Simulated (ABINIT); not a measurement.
Entries from a set of simulations; values are calculated unless marked as measured.

```xyz
2
Lattice="-2.244 0.000 2.244 0.000 2.244 2.244 -2.244 2.244 0.000" Properties=species:S:1:pos:R:3 pbc="T T T" subject="BP (F-43m): the gap against temperature" method="DFT LDA, scalar-relativistic, plane waves, PseudoDojo norm-conserving pseudopotentials" program="ABINIT 10.8.3" settings_of_one_run="cutoff 34 Ha, 12×12×12 k-mesh, nonlocal form spherical harmonics, fixed occupations, tolvrs 1.00e-10, 4×4×4 q-mesh" notes="The program’s warnings: ASR/=0 not allowed with q/=0 => ASR reset to 0 locally 
. These are harmonic frequencies at zero temperature: anharmonic shifts and linewidths and thermal expansion are left out." space_group_after_relaxation="F-43m" volume_per_atom="11.3 Å³" highest_optical_zone_centre_mode_no_lo_to_term="821.1 cm⁻¹" highest_mode_moved_by_the_lo_to_term="828.6 cm⁻¹" mean_high_frequency_dielectric_constant="9.16" largest_born_charge_in_size_third_of_the_trace="0.644 e" mean_static_dielectric_constant="9.33" q_mesh="4×4×4" lowest_mode_on_the_q_mesh_acoustic_ones_at_the_zone_centre_apart="179.0 cm⁻¹" zero_point_energy_per_atom="102.9 meV" heat_capacity_at_300_k="14.5 J/(mol atoms K)" vibrational_entropy_at_300_k="9.84 J/(mol atoms K)" kohn_sham_gap_on_the_mesh="1.16 eV" zero_point_shift_of_the_gap="-103 meV" shift_of_the_gap_at_300_k="-120 meV" imaginary_modes_on_the_q_mesh="none"
B     0.000    0.000    0.000
P    -1.122    1.122    1.122
```

Wall times in the study that this comes from, which may hold more runs than are used here (ABINIT, LDA, BP, 2 atoms), on shared hosts:

| run | k-mesh | cutoff | q-mesh | fine q-mesh | hardware | runs | wall time |
| --- | --- | --- | --- | --- | --- | --- | --- |
| single point | 6×6×6 | 34 Ha | – | – | 16 MPI ranks of Arm Neoverse V2 | 1 | 1.9 s |
| relax cell and atoms | 10×10×10 | 42 Ha | – | – | 16 MPI ranks of Arm Neoverse V2 | 1 | 5.6 s |
| single point | 12×12×12 | 34 Ha | – | – | 16 MPI ranks of Arm Neoverse V2 | 1 | 2.3 s |
| non-self-consistent bands | 12×12×12 | 34 Ha | – | – | 16 MPI ranks of Arm Neoverse V2 | 1 | 2.2 s |
| zone-centre linear response | 12×12×12 | 34 Ha | – | – | 16 MPI ranks of Arm Neoverse V2 | 1 | 32 s |
| phonons by linear response | 12×12×12 | 34 Ha | 4×4×4 | – | 16 MPI ranks of Arm Neoverse V2 | 1 | 5.2 min |
| phonon dispersion | 12×12×12 | 34 Ha | 4×4×4 | – | 1 thread of Arm Neoverse V2 | 1 | 0.75 s |
| phonon density of states | 12×12×12 | 34 Ha | 4×4×4 | – | 1 thread of Arm Neoverse V2 | 1 | 2.9 s |
| zone-centre analysis | 12×12×12 | 34 Ha | – | – | 1 thread of Arm Neoverse V2 | 1 | 0.52 s |
| non-self-consistent bands | 24×24×24 | 34 Ha | – | – | 16 MPI ranks of Arm Neoverse V2 | 1 | 7.8 s |
| band edges against temperature | 24×24×24 | 34 Ha | 4×4×4 | 4×4×4 | 16 MPI ranks of Arm Neoverse V2 | 1 | 3.1 s |
| band edges against temperature | 24×24×24 | 34 Ha | 4×4×4 | 12×12×12 | 16 MPI ranks of Arm Neoverse V2 | 1 | 9.9 s |
| band edges against temperature | 24×24×24 | 34 Ha | 4×4×4 | 24×24×24 | 16 MPI ranks of Arm Neoverse V2 | 2 | 37 to 38 s each |

Each time is that of one step. Some steps read the files of earlier runs, which need not all be listed here.

[Host names and launcher messages were left out of these logs when they were recorded.]

[Logs are printed without paths, hosts, clocks, repeated set-up lines and the standing remarks that a program may print on its own settings, such as how far it seeks lower states.]

[Hosts, paths, dates, database ids (printed as entryN), source tags and the programs' standing remarks are cut or masked in the printed files.]
